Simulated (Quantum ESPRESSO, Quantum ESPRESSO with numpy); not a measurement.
# What limits the mobility in AgCl (Chlorargyrite)

Estimate the carrier mobilities of AgCl (Chlorargyrite) from masses, dielectric constants, phonons and deformation potentials.

Main program and level: Quantum ESPRESSO 7.5; DFT LDA, scalar-relativistic, plane waves, PseudoDojo norm-conserving pseudopotentials.

The database entry behind the starting cell differs from later determinations by our own check (an axis about 1.4 % short against later determinations), so it need not match the best structure at ambient conditions.

## Step 1: Starting point

Symmetry: Fm-3m, No. 225, cubic system. The conventional cell has a = 5.470 Å, b = 5.470 Å, c = 5.470 Å, α = 90.00°, β = 90.00°, γ = 90.00°. Nearest to Ag lie 6 Cl at 2.73 Å. Nearest to Cl lie 6 Ag at 2.73 Å. Farther neighbours and most contacts between anions are not listed.

Structure file:

```cif
data_structure
_symmetry_space_group_name_H-M 'P 1'
_symmetry_Int_Tables_number 1
_cell_length_a 3.8679
_cell_length_b 3.8679
_cell_length_c 3.8679
_cell_angle_alpha 60.000
_cell_angle_beta 60.000
_cell_angle_gamma 60.000
_cell_volume 40.92
loop_
_atom_site_label
_atom_site_type_symbol
_atom_site_fract_x
_atom_site_fract_y
_atom_site_fract_z
_atom_site_occupancy
Ag1 Ag 0.00000 0.00000 0.00000 1
Cl2 Cl 0.50000 0.50000 0.50000 1
```

## Step 2: Ground state

The self-consistent density of the unstrained cell, on which its band runs build.

Input file scf.in:

```
&CONTROL
  calculation = 'scf'
  prefix      = 'x'
  outdir      = './tmp'
  pseudo_dir  = './pseudo'
  tprnfor     = .true.
  tstress     = .true.
/
&SYSTEM
  ibrav       = 0
  nat         = 2
  ntyp        = 2
  ecutwfc     = 86.0
  occupations = 'fixed'
  nbnd        = 15
/
&ELECTRONS
  conv_thr         = 1.0d-12
  mixing_beta      = 0.7
  electron_maxstep = 100
/
ATOMIC_SPECIES
 Ag    107.8682  Ag.upf
 Cl     35.4500  Cl.upf
CELL_PARAMETERS angstrom
     0.000000000    2.735000000    2.735000000
     2.735000000    0.000000000    2.735000000
     2.735000000    2.735000000    0.000000000
ATOMIC_POSITIONS crystal
 Ag     0.000000000   0.000000000   0.000000000
 Cl     0.500000000   0.500000000   0.500000000
K_POINTS automatic
 8 8 8 0 0 0
```

Command:

```
OMP_NUM_THREADS=1 mpirun -n 8 pw.x -nk 8 -in scf.in > scf.out
```

Log:

```text
Program PWSCF v.7.5

     This program is part of the open-source Quantum ESPRESSO suite
     for quantum simulation of materials; please cite
         "P. Giannozzi et al., J. Phys.:Condens. Matter 21 395502 (2009);
         "P. Giannozzi et al., J. Phys.:Condens. Matter 29 465901 (2017);
         "P. Giannozzi et al., J. Chem. Phys. 152 154105 (2020);
     in publications or presentations arising from this work. More details at

     Message from routine setup:
[...]
Total force =     0.000000     Total SCF correction =     0.000000

     Computing stress (Cartesian axis) and pressure

          total   stress  (Ry/bohr**3)                   (kbar)     P=      -37.86
  -0.00025736  -0.00000000   0.00000000          -37.86       -0.00        0.00
  -0.00000000  -0.00025736   0.00000000           -0.00      -37.86        0.00
   0.00000000   0.00000000  -0.00025736            0.00        0.00      -37.86

     Writing all to output data dir ./tmp/x.save/ :
     XML data file, charge density, pseudopotentials, collected wavefunctions

   JOB DONE.
[key lines of the parts left out:]
!    total energy              =    -342.82360845 Ry
convergence has been achieved in  10 iterations
```

The job ended after 5 s (8 MPI ranks of Arm Neoverse V2, shared host; peak memory 0.08 GiB).

This step gave:

```
free energy                  : -4664.3528 eV
energy per atom              : -2332.1764 eV
volume per atom              : 20.46 Å³
pressure                     : -3.786 GPa
gap on the ground-state mesh : 0.6127 eV
```

At this level the gap is 0.61 eV on the k-mesh of the self-consistent run, which can miss the band edges.

## Step 3: Curvature at the band edges

The curvature is taken from levels at small steps around each extremum, in 13 directions and at two step lengths.

Input file bands.in:

```
&CONTROL
  verbosity = 'high'
  calculation = 'bands'
  prefix      = 'x'
  outdir      = './tmp'
  pseudo_dir  = './pseudo'
/
&SYSTEM
  nbnd = 21
  ibrav       = 0
  nat         = 2
  ntyp        = 2
  ecutwfc     = 86.0
  occupations = 'fixed'
/
&ELECTRONS
  diago_full_acc = .true.
  diago_thr_init = 1.0d-9
  conv_thr         = 1.0d-12
  mixing_beta      = 0.7
  electron_maxstep = 100
/
ATOMIC_SPECIES
 Ag    107.8682  Ag.upf
 Cl     35.4500  Cl.upf
CELL_PARAMETERS angstrom
     0.000000000    2.735000000    2.735000000
     2.735000000    0.000000000    2.735000000
     2.735000000    2.735000000    0.000000000
ATOMIC_POSITIONS crystal
 Ag     0.000000000   0.000000000   0.000000000
 Cl     0.500000000   0.500000000   0.500000000
K_POINTS crystal
 106
   0.000000000  0.000000000  0.000000000 1
   0.000000000  0.003482310  0.003482310 1
   0.003482310  0.000000000  0.003482310 1
   0.003482310  0.003482310  0.000000000 1
   0.002462365  0.002462365  0.004924730 1
  -0.002462365  0.002462365  0.000000000 1
   0.002462365  0.004924730  0.002462365 1
  -0.002462365  0.000000000  0.002462365 1
      [... 98 more points cut here ...]
```

Command:

```
OMP_NUM_THREADS=1 mpirun -n 8 pw.x -nk 8 -in bands.in > bands.out
```

Log:

```text
[banner, memory and clock lines left out]
Program PWSCF v.7.5

     Atomic positions and unit cell read from directory:
     ./tmp/x.save/

     Message from routine setup:
     using ibrav=0 with symmetry is DISCOURAGED, use correct ibrav instead

     G-vector sticks info

     bravais-lattice index     =            0
     lattice parameter (alat)  =       7.3092  a.u.
     unit-cell volume          =     276.1205 (a.u.)^3
     number of atoms/cell      =            2
     number of atomic types    =            2
     number of electrons       =        26.00
[...]
19.1028  20.5920  21.7705  21.8122  21.8122

          k =-0.0000 0.0049 0.0000 (  3719 PWs)   bands (ev):

[...]
19.1028  20.5920  21.7705  21.8122  21.8122

          k = 0.0000-0.0000 0.0049 (  3719 PWs)   bands (ev):

[...]
19.1028  20.5920  21.7705  21.8122  21.8122

     [... levels at further points cut ...]
          k =-0.3251-0.3820 0.3251 (  3728 PWs)   bands (ev):

   -81.2084 -44.8078 -44.8047 -44.8047  -6.2782   2.8847   4.0731   4.0826
     6.2744   6.2832   6.6183   8.5073   8.5200  12.4699  14.9149  15.9063
    15.9808  21.6556  21.8378  22.2058  23.4630

     XML data file, pseudopotentials, collected wavefunctions
```

Elapsed: 10 s, on 8 MPI ranks; peak memory 0.08 GiB; 81 s of CPU time.

This step gave:

```yaml
gap: 0.6126 eV
least_direct_gap_at_the_extrema: 3.087 eV
```

Principal masses from central differences at 0.008 and 0.03 1/Å; none where several bands meet, where no mass tensor could be fitted or where the gap at the point is too small for a parabola; 0.04 and 0.08 1/Å away from Γ, extrapolated to zero step, since the plane-wave count jumps with k. Band extrema:

| band | point | k1 | k2 | k3 | valleys in the zone | degeneracy | E - E_VBM (eV) | direct gap there (eV) | m1 (m_e) | m2 (m_e) | m3 (m_e) | DOS mass of one valley (m_e) | conductivity mass (m_e) | non-parabolicity (1/eV) |
| --- | --- | --- | --- | --- | --- | --- | --- | --- | --- | --- | --- | --- | --- | --- |
| conduction | Γ | 0 | 0 | 0 | 1 | 1 | 0.6126 | 3.087 | 0.246 | 0.246 | 0.246 | 0.246 | 0.246 | - |
| valence | L | 0 | 0 | 0.5 | 4 | 2 | 0 | 3.841 | - | - | - | - | - | - |

The refined gap is 0.613 eV, within a few meV of the value on the ground-state mesh.

## Step 4: Deformation potentials

Levels of different cells share no zero. Differences between bands need none; single edges are taken against the potential at the nuclei and a deep semicore band.

This step: DFT LDA, scalar-relativistic, plane waves, PseudoDojo norm-conserving pseudopotentials (Quantum ESPRESSO with numpy post-processing).

This step gave:

```yaml
bulk_modulus: 49.3 GPa
conduction_volume_potential: -3.5 eV, from the deepest semicore band
valence_volume_potential: -3.446 eV, from the deepest semicore band
c11: 61.4 GPa
c12: 43 GPa
c44: 7.1 GPa
effective_acoustic_potentials: 3.5 eV, electrons, as the scattering model takes them: the volume part, with a shear part where a uniaxial potential or b and d were obtained; below cubic symmetry the r.m.s. over the strain directions that were run, each counted once
volume_deformation_potential_of_the_gap: -0.054 eV, dE_gap/dlnV
pressure_coefficient_of_the_gap: 1.1 meV/GPa
```

Central differences at +-0.01; hydro per unit volume strain; trig: xy = yz = xz; mean over a degenerate set; potential at the nuclei: smooth potential under a Gaussian of 0.2 Å, mean over atoms; neither reference gives absolute potentials. Deformation, by row:

| strain | band | point | kx (Å⁻¹) | ky (Å⁻¹) | kz (Å⁻¹) | dE/d(strain), from the electrostatic potential at the nuclei (eV) | the same from the deepest semicore band (eV) | lowest branch less the mean (eV) | highest branch less the mean (eV) |
| --- | --- | --- | --- | --- | --- | --- | --- | --- | --- |
| hydro | conduction | Γ | 0 | 0 | 0 | -3.788 | -3.5 | - | - |
| hydro | valence | L | -0.574 | 0.574 | -0.574 | -3.734 | -3.446 | 0 | 0 |
| zz | conduction | Γ | 0 | 0 | 0 | -3.789 | -3.501 | - | - |
| zz | valence | L | -0.574 | 0.574 | -0.574 | -3.733 | -3.445 | -3.26 | 3.26 |
| trig | conduction | Γ | 0 | 0 | 0 | 0 | -0.001 | - | - |
| trig | valence | L | -0.574 | 0.574 | -0.574 | 0.8 | 0.799 | -2.215 | 2.215 |
| trig | valence | L | -0.574 | -0.574 | -0.574 | -2.383 | -2.384 | 0 | 0 |

One per cent more volume, by uniform scaling, moves the gap of 0.61 eV by -1 meV.

## Step 5: Zone-centre phonons and dielectric response

Polar scattering is set by the two dielectric constants and the longitudinal optical modes, which linear response at the zone centre gives.

This step: DFT LDA, scalar-relativistic, plane waves, PseudoDojo norm-conserving pseudopotentials (Quantum ESPRESSO 7.5).

Input file ph.in:

```
phonons
&INPUTPH
  prefix = 'x'
  outdir = './tmp'
  fildyn = 'g.dyn'
  tr2_ph = 1.0d-16
  epsil  = .true.
/
0.000000000 0.000000000 0.000000000
```

scf.in is that of step 2.

Command:

```
OMP_NUM_THREADS=1 mpirun -n 8 ph.x -nk 8 -in ph.in > ph.out
```

Log:

```text
[banner, memory and clock lines left out]
Program PHONON v.7.5

     ./tmp/x.save/

     IMPORTANT: XC functional enforced from input :
     Exchange-correlation= PW
                           (   1   4   0   0   0   0   0)
     Any further DFT definition will be discarded
     Please, verify this is what you really want

     G-vector sticks info

     Reading collected, re-writing distributed wavefunctions in ./tmp/

     Number and degeneracy of irreps per q-point
       N         xq(1)         xq(2)         xq(3)   N irreps
[...]
freq (    1) =      -0.120388 [THz] =      -4.015705 [cm-1]
     freq (    2) =      -0.120388 [THz] =      -4.015705 [cm-1]
     freq (    3) =      -0.120388 [THz] =      -4.015705 [cm-1]
     freq (    4) =       2.958504 [THz] =      98.685084 [cm-1]
     freq (    5) =       2.958504 [THz] =      98.685084 [cm-1]
     freq (    6) =       2.958504 [THz] =      98.685084 [cm-1]
 **************************************************************************

     Mode symmetry, O_h (m-3m)  point group:

     freq (   1-   3) =         -4.0  [cm-1]   --> T_1u G_15  G_4- I
     freq (   4-   6) =         98.7  [cm-1]   --> T_1u G_15  G_4- I
```

Elapsed: 1.9 min, on 8 MPI ranks; peak memory 0.33 GiB.

Numbers from this step:

```yaml
gamma_frequencies: -4.02, -4.02, -4.02, 98.69, 98.69, 98.69 cm⁻¹ (negative: imaginary), no sum rule, no LO-TO term
gamma_symmetry: T_1u G_15 G_4- I, T_1u G_15 G_4- I, T_1u G_15 G_4- I, T_1u G_15 G_4- I, T_1u G_15 G_4- I, T_1u G_15 G_4- I
```

ε∞:

```
5.64 0.00 0.00
0.00 5.64 0.00
0.00 0.00 5.64
```

Born charge (rows field, columns displacement), before the sum rule (e), principal values of the symmetric part by kind of site:

| atom | atoms with these values | low | middle | high | mean |
| --- | --- | --- | --- | --- | --- |
| Ag1 | 1 | 1.44 | 1.44 | 1.44 | 1.44 |
| Cl2 | 1 | -1.45 | -1.45 | -1.45 | -1.45 |

In full for Cl2:

```
-1.45  0.00  0.00
 0.00 -1.45  0.00
 0.00  0.00 -1.45
```

Normalised displacements of the dynamical-matrix file; no sum rule. Modes at Γ, with each element's share of the kinetic energy:

| mode | frequency (cm⁻¹) | symmetry | Ag % | Cl % |
| --- | --- | --- | --- | --- |
| 1 | -4.0 | T_1u G_15 G_4- I | 75 | 25 |
| 2 | -4.0 | T_1u G_15 G_4- I | 75 | 25 |
| 3 | -4.0 | T_1u G_15 G_4- I | 75 | 25 |
| 4 | 98.7 | T_1u G_15 G_4- I | 25 | 75 |
| 5 | 98.7 | T_1u G_15 G_4- I | 25 | 75 |
| 6 | 98.7 | T_1u G_15 G_4- I | 25 | 75 |

Displacements in mode 4 (98.7 cm⁻¹), the largest set to 1:
```
Ag1  0.05 -0.33  0.20
Cl2 -0.14  1.00 -0.61
```

The ε∞ is isotropic, 5.64. Mean Born charge (rows field, columns displacement), before the sum rule: Ag1 1.44, Cl2 -1.45 e.

## Step 6: dynmat.x

The dynamical matrix is diagonalised with the sum rule, and the modes' dipoles give the ionic part of the static constant.

Input file dynmat.in:

```
&INPUT
  fildyn = 'g.dyn'
  asr    = 'simple'
  fileig = 'dynmat.eig'
  lperm  = .true.
/
```

Command:

```
dynmat.x -in dynmat.in > dynmat.out
```

Log:

```text
[banner, memory and clock lines left out]
Program DYNMAT v.7.5

     Reading Dynamical Matrix from file g.dyn
     ...Force constants read
     ...epsilon and Z* read
     A direction for q was not specified:TO-LO splitting will be absent

     Polarizability (A^3 units)
     multiply by 0.392439 for Clausius-Mossotti correction
        15.122748   -0.000000   -0.000000
         0.000000   15.122748   -0.000000
        -0.000000   -0.000000   15.122748

     IR activities are in (D/A)^2/amu units

# mode   [cm-1]    [THz]      IR
    1     -0.00   -0.0000    0.0000
    2     -0.00   -0.0000    0.0000
    3      0.00    0.0000    0.0000
    4     98.75    2.9605    1.8086
    5     98.75    2.9605    1.8086
    6     98.75    2.9605    1.8086

Electronic dielectric permittivity tensor (relative, adimensional)
[...]
... with zone-center polar mode contributions
[...]
0.000000   15.311366    0.000000
        -0.000000    0.000000   15.311366
```

Wall time 0.52 s (1 thread); peak memory 0.33 GiB.

Numbers from this step:

| Quantity | Value |
| --- | --- |
| frequencies | 0, 0, 0, 98.75, 98.75, 98.75 cm⁻¹ |

Unit eigenvectors of the mass-weighted matrix after the sum rule; no LO-TO term. Modes at Γ, with each element's share of the kinetic energy:

| mode | frequency (cm⁻¹) | symmetry | Ag % | Cl % |
| --- | --- | --- | --- | --- |
| 1 | 0.0 | T_1u G_15 G_4- I | 75 | 25 |
| 2 | 0.0 | T_1u G_15 G_4- I | 75 | 25 |
| 3 | 0.0 | T_1u G_15 G_4- I | 75 | 25 |
| 4 | 98.8 | T_1u G_15 G_4- I | 25 | 75 |
| 5 | 98.8 | T_1u G_15 G_4- I | 25 | 75 |
| 6 | 98.8 | T_1u G_15 G_4- I | 25 | 75 |

Each mode apart, no LO-TO term. Lines of the infrared spectrum (strongest = 100):

| position (cm⁻¹) | lines merged | label | IR intensity, relative |
| --- | --- | --- | --- |
| 99 | 3 | T_1u G_15 G_4- I | 100 |

ε₀ (ions relaxed, fixed cell):

```
15.31  0.00  0.00
 0.00 15.31  0.00
 0.00  0.00 15.31
```

The highest mode in this list at Γ, 98.8 cm⁻¹, is mostly motion of Cl (75 % of the kinetic energy). The strongest infrared line lies at 99 cm⁻¹ (T_1u G_15 G_4- I).

(Continued in part 2 of 2.)

[Launcher and loader lines and one remark on files are left out of these logs.]

[Logs are printed without paths, hosts, clocks, repeated set-up lines and the standing remarks that a program may print on its own settings, such as how far it seeks lower states.]

[Hosts, paths, dates, database ids (printed as entryN), source tags and the programs' standing remarks are cut or masked in the printed files.]
